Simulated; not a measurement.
# SnO2 (P4_2/mnm): V_O, q = 0

Aim: the structure, spin and electronic states of V_O in SnO2 (P4_2/mnm) with charge 0. The model is a cell of 96 host atoms with 1 O taken out.

Main program and level: unnamed code; plane-wave PAW DFT, PBEsol; relaxation of all atoms of a supercell; PAW set soft_1.

The cell holds 95 atoms: 32 Sn and 63 O. Its edges and angles: a = 11.498 Å, b = 11.498 Å, c = 13.485 Å, α = 54.1°, β = 54.1°, γ = 71.8°. It derives from SnO2 (space group P4_2/mnm). Nearest the centre at fractional (0.500, 0.500, 0.347): Sn86 at 2.07 Å, Sn2 at 2.07 Å, Sn73 at 2.07 Å, O81 at 2.61 Å, O77 at 2.92 Å, O79 at 2.92 Å, O20 at 2.92 Å, O18 at 2.92 Å.

Screening for the image-charge correction: ε∞ = (4.60, 4.60, 4.91), ε0 = (13.48, 13.48, 10.42), computed on the host (DFPT, PBEsol).

The cell's shortest repeat is 11.5 Å.

```
charge                                                                 : 0
total moment                                                           : none, the run has no spin polarisation
energy gained in the first finished relaxation of this state as set up : 1.45 eV, from the randomly displaced start
largest displacement from the ideal sites                              : 0.13 Å
atoms nearest to the centre                                            : Sn 2.16, Sn 2.17, Sn 2.19, O 2.56, O 2.84, O 2.84, O 2.84, O 2.84, O 2.88, O 2.88, O 2.88, O 2.88 Å
```

**Reading.** At charge 0 the cell relaxes by 1.45 eV from its start (a figure that depends in part on that start) in its first finished relaxation; after the last one (PBEsol) atoms stand up to 0.13 Å from the ideal sites. The energy fell by 1.447 eV from the randomly displaced start; against the sites as typed, Sn86 ends farthest off, by 0.13 Å. The character of the states at the filling edge was not obtained, because no run with that analysis finished for this charge. Keep in mind: one k-point off the zone centre stands for the whole zone; PBEsol makes the gap too small and tends to spread out bound carriers; spin–orbit coupling, which can matter with heavy atoms, is left out.

Q: Write an input and a launch command for the first run that leads to these results.

One input that does so (others would too):

File q0.relax/input.yaml:

```yaml
crystal:
  lattice:
    - [0.0, 4.76781182, 3.21190266]
    - [4.76781182, 0.0, 3.21190266]
    - [4.76781182, 4.76781182, 0.0]
  atoms:
    - { symbol: Sn, position: [0.25, 0.25, 0.25] }
    - { symbol: Sn, position: [0.75, 0.75, 0.75] }
    - { symbol: Sn, position: [0.0, 0.0, 0.0] }
    - { symbol: Sn, position: [0.5, 0.5, 0.5] }
    - { symbol: O, position: [0.056272, 0.443728, 0.75] }
    - { symbol: O, position: [0.556272, 0.943728, 0.25] }
    - { symbol: O, position: [0.443728, 0.056272, 0.75] }
    - { symbol: O, position: [0.943728, 0.556272, 0.25] }
    - { symbol: O, position: [0.0, 0.0, 0.306272] }
    - { symbol: O, position: [0.5, 0.5, 0.806272] }
    - { symbol: O, position: [0.0, 0.0, 0.693728] }
    - { symbol: O, position: [0.5, 0.5, 0.193728] }
  supercell: [2, 2, 2]
  defects: [{ vacancy: 82 }]
basis:
  ecutwfc: 420
  xc_grid: 2
hamiltonian:
  xc: pbesol
  pseudopotentials: { kind: paw, paw: { folder: soft_1 }, xc_functional: pbe }
kpoints:
  mp_grid: { grid: [1, 1, 1], shift: [0.25, 0.25, 0.25] }
scf:
  occupations: { method: fixed }
  max_iter: 100
output:
  forces: true
  charged_corrections:
    epsilon: [4.6, 4.6, 4.91]
    static_epsilon: [13.48, 13.48, 10.42]
    defect_position: [0.5, 0.5, 0.346864]
relax:
  f_tol: 0.015
  max_steps: 60
  random_displacement: { amplitude: 0.04, seed: 1965 }
checkpoint:
  write: "../q0.relax.run"
  compress: false
  write_wavefunctions: true
  write_every: 100000
```

The run is started by

```
> dft run input.yaml --threads 32 --pin off --max-ram 84787MiB --backend cuda --events-out ev --progress --plain --runs-dir out --max-vram 78GiB
```

Measured cost of this study's runs, whether or not they are used above (PBEsol, Sn32O63, 95 atoms, cutoff 420 eV), all on 1 × NVIDIA GB200 (shared by up to 2 runs) with 32 threads of Arm Neoverse V2, shared host:

| run | k-mesh | runs | wall time |
| --- | --- | --- | --- |
| relaxation of atoms | 1×1×1 | 1 | 5.1 s |
| SCF, from a saved state | 1×1×1 | 2 | 1.5 to 1.7 s each |
| SCF, from a saved state | 2×2×2 | 2 | 2.8 to 3 s each |
| SCF, from a saved state | 3×3×3 | 1 | 5.1 s |
| SCF, from a saved state | 4×4×4 | 1 | 12 s |

Each time is that of one step. Some steps read the files of earlier runs, which need not all be listed here.

[Logs are printed without paths, hosts, clocks, repeated set-up lines and the standing remarks that a program may print on its own settings, such as how far it seeks lower states.]

[Hosts, paths, dates, database ids (printed as entryN), source tags and the programs' standing remarks are cut or masked in the printed files.]

[A defect's name tells the site on which it was built; relaxed atoms can leave that site.]

[For some hosts the program warned that the k-mesh of the response run may be too coarse for force constants and the static dielectric constant; such warnings are not shown here.]
